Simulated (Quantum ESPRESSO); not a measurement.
# Calculated records

```xyz
1
Lattice="0.000 2.072 2.072 2.072 0.000 2.072 2.072 2.072 0.000" Properties=species:S:1:pos:R:3 pbc="T T T" subject="Ag (Fm-3m): coupling and resistivity with EPW" method="DFT PBE, scalar-relativistic, plane waves, PseudoDojo 0.4.1 norm-conserving pseudopotentials" program="Quantum ESPRESSO 7.5" settings_of_one_run="cutoff 1115.7 eV, cold occupations, smearing width 0.2721 eV, n Wannier 9, projections Ag: s;p;d, frozen window top 2.5 eV over the Fermi level, coarse k mesh 8×8×8, 4×4×4 q-mesh, 12×12×12 k-mesh, fine q mesh 20×20×20, fine mesh 40×40×40, delta width 0 eV; 0 is adaptive, window 0.32 eV, temperatures (150, 200, 273, 300, 400, 500) K" cost="15 runs, 1.8 h in all on 8 MPI ranks of Arm Neoverse N1, shared host (the runs of this entry)" notes="N(E_F) runs from 0.097 to 0.16 states/eV a spin over these sums; λ is quoted for fine k 32×32×32, q 16×16×16, width 0.1 eV, and it is not converged. Between 150 and 500 K the resistivity rises by a factor of 3.52, against 3.33 for a straight line through the origin. The q mesh of ph.x (4×4×4), the k mesh and smearing of the ground state (12×12×12) and EPW’s coarse k mesh (8×8×8) were not varied. Only scattering by harmonic phonons counts; impurities, grain boundaries and thermal expansion are left out, and μ* is typed." wannier_functions_band_error="9 functions; 14 meV r.m.s." coupling_constant_lambda_fine_k_32x32x32_q_16x16x16_width_0p1_ev_window_0p41_ev="0.170" omega_log="12.0 meV" tc_at_mu_star_0p13_allen_dynes="under 1 mK" resistivity_at_300_k_24x24x24="1.71 μΩ cm" resistivity_at_300_k_32x32x32="1.67 μΩ cm" resistivity_at_300_k_40x40x40="1.62 μΩ cm"
Ag    0.000    0.000    0.000
```

[The logs of pw.x and epw.x are selected lines.]

[Logs are printed without paths, hosts, clocks, repeated set-up lines and the standing remarks that a program may print on its own settings, such as how far it seeks lower states.]

[Hosts, paths, dates, database ids (printed as entryN), source tags and the programs' standing remarks are cut or masked in the printed files.]
